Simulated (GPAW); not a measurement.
# CsCaF3 (Pm-3m): changed settings of a GW run in GPAW

A base run on CsCaF3 (Pm-3m), then changed inputs.

Method: LDA and many-body steps on it, plane waves, in GPAW 26.7.0.

This is a report of a sequence of runs, with most program output left out.

### 1. Set-up

The structure is cubic, space group Pm-3m (No. 221). The conventional cell has a = 4.521 Å, b = 4.521 Å, c = 4.521 Å, α = 90.00°, β = 90.00°, γ = 90.00°. Nearest to Cs lie 12 F at 3.20 Å. Ca has 6 F at 2.26 Å nearest. Nearest to F lie 2 Ca at 2.26 Å and 4 Cs at 3.20 Å. Farther neighbours and most contacts between anions are not listed.

As a file:

```xyz
5
Lattice="4.5205 0.0000 0.0000 0.0000 4.5205 0.0000 0.0000 0.0000 4.5205" Properties=species:S:1:pos:R:3 pbc="T T T"
Cs    0.0000    0.0000    0.0000
Ca    2.2603    2.2603    2.2603
F     0.0000    2.2603    2.2603
F     2.2603    0.0000    2.2603
F     2.2603    2.2603    0.0000
```

The cell and positions are those that the Materials Project relaxed with its own functionals (PBE, PBE+U or r2SCAN), kept fixed. Spin-orbit coupling is left out unless a step names it.

### 2. Base

This step: GPAW 26.7.0; G0W0 on LDA, plane waves, PAW.

Now the one-shot GW correction: screening in the RPA, then the self-energy of the levels asked for.

run.py

```python
import json
import numpy as np
from gpaw.mpi import world
from gpaw.response.g0w0 import G0W0

gw = G0W0('full.gpw',
    filename='gw',
    kpts=[0, 3],
    bands=(18, 22),
    ecut=39,
    nbands=51,
    integrate_gamma='WS',
    ppa=True)
gw.calculate()
res = {mode: {k: v for k, v in r.items() if k != 'sigma_eskwn'}
       for mode, r in gw.all_results.items()}

if world.rank == 0:
    with open('result.json', 'w') as f:
        json.dump(res, f, default=lambda x: x.tolist())
```

Started as:

```sh
$ mpirun -n 4 gpaw python run.py
```

It took 7.6 s on 4 MPI ranks of Arm Neoverse V1, shared host; peak memory 1.1 GiB; 30 s of CPU time.

Numbers from this step:

```
G0W0 gap on the points computed              : 10.96 eV
least direct G0W0 gap on the computed points : 10.96 eV
Z at the valence top                         : 0.8068
Z at the conduction bottom                   : 0.8859
starting gap on the mesh                     : 6.808 eV
k of the valence top                         : 0, 0, 0
k of the conduction bottom                   : 0, 0, 0
```

The gap on the mesh goes from 6.81 eV to 10.96 eV, a correction of +4.15 eV.

### 3. Fit frequency of the plasmon pole

Changes to run.py since step 2:

```diff
@@ -9,6 +9,7 @@
     bands=(18, 22),
-    ecut=39,
-    nbands=51,
+    ecut=52,
+    nbands=78,
     integrate_gamma='WS',
-    ppa=True)
+    ppa=True,
+    E0=50.0)
 gw.calculate()
```

Started as:

```sh
$ mpirun -n 4 gpaw python run.py
```

It took 12 s on 4 MPI ranks; peak memory 1.2 GiB.

Numbers from this step:

```yaml
g0w0_gap_on_the_points_computed: 10.51 eV
least_direct_g0w0_gap_on_the_computed_points: 10.51 eV
z_at_the_valence_top: 0.8174
z_at_the_conduction_bottom: 0.8899
starting_gap_on_the_mesh: 6.808 eV
k_of_the_valence_top: 0, 0, 0
k_of_the_conduction_bottom: 0, 0, 0
```

Against G0W0 in GPAW (2×2×2 mesh, 51 bands, screening to 39 eV, Godby-Needs plasmon pole), the gap moves by −0.451 eV.

### 4. Unknown treatment of q = 0

Changes to run.py since step 3:

```diff
@@ -11,5 +11,4 @@
     nbands=78,
-    integrate_gamma='WS',
-    ppa=True,
-    E0=50.0)
+    integrate_gamma='analytic',
+    ppa=True)
 gw.calculate()
```

Started as:

```sh
$ mpirun -n 4 gpaw python run.py
```

Elapsed: 12 s, on 4 MPI ranks; peak memory 0.48 GiB.

The run stopped with an error after 12 s.

The fault put into this input: unknown treatment of q = 0.

### 5. The runs together

Times are wall times on 4 MPI ranks of Arm Neoverse V1, shared host, good to a factor of about two.

| run | mesh | bands | screening cutoff (eV) | DFT gap (eV) | gap on the mesh (eV) | direct (eV) | time |
| --- | --- | --- | --- | --- | --- | --- | --- |
| base | 2×2×2 | 51 | 39 | 6.808 | 10.959 | 10.959 | 7.6 s |
| fit frequency of the plasmon pole | 2×2×2 | 78 | 52 | 6.808 | 10.508 | 10.508 | 12 s |

### 6. Outcome

```yaml
base: 10.959 eV
fit_frequency_of_the_plasmon_pole: 10.508 eV
known_limits: not at the basis limit; no spin-orbit coupling; coarse k mesh
```

Fit frequency of the plasmon pole: −0.451 eV against base (keys changed: ecut_chi, nbands and E0; the shift is their joint effect). Bands and cutoff are finite, so the gap is not at the basis limit. The miss can reach some tenths of an eV and take either sign; the mesh is an error of its own. These stock PAW sets were not made for GW. In the G0W0 runs levels were corrected at 2 k points alone, so a gap called «on the mesh» is the least over those, and an edge elsewhere would be missed. The 2×2×2 mesh is coarse for this cell, which bears on the long-range parts of exchange and screening. This is the ideal cubic cell; many perovskites, halides above all, are cubic only on average, and local tilts or off-centring can widen the gap. The many-body steps are scalar-relativistic: spin-orbit coupling is not in them.

[Paths, hosts, dates, memory and timing lines, banners, echoed tables and standing remarks are left out of the program output.]

[Logs are printed without paths, hosts, clocks, repeated set-up lines and the standing remarks that a program may print on its own settings, such as how far it seeks lower states.]

[Runs of the session that timed out or met a known fault of the program may be left out.]

[Hosts, paths, dates, database ids (printed as entryN), source tags and the programs' standing remarks are cut or masked in the printed files.]
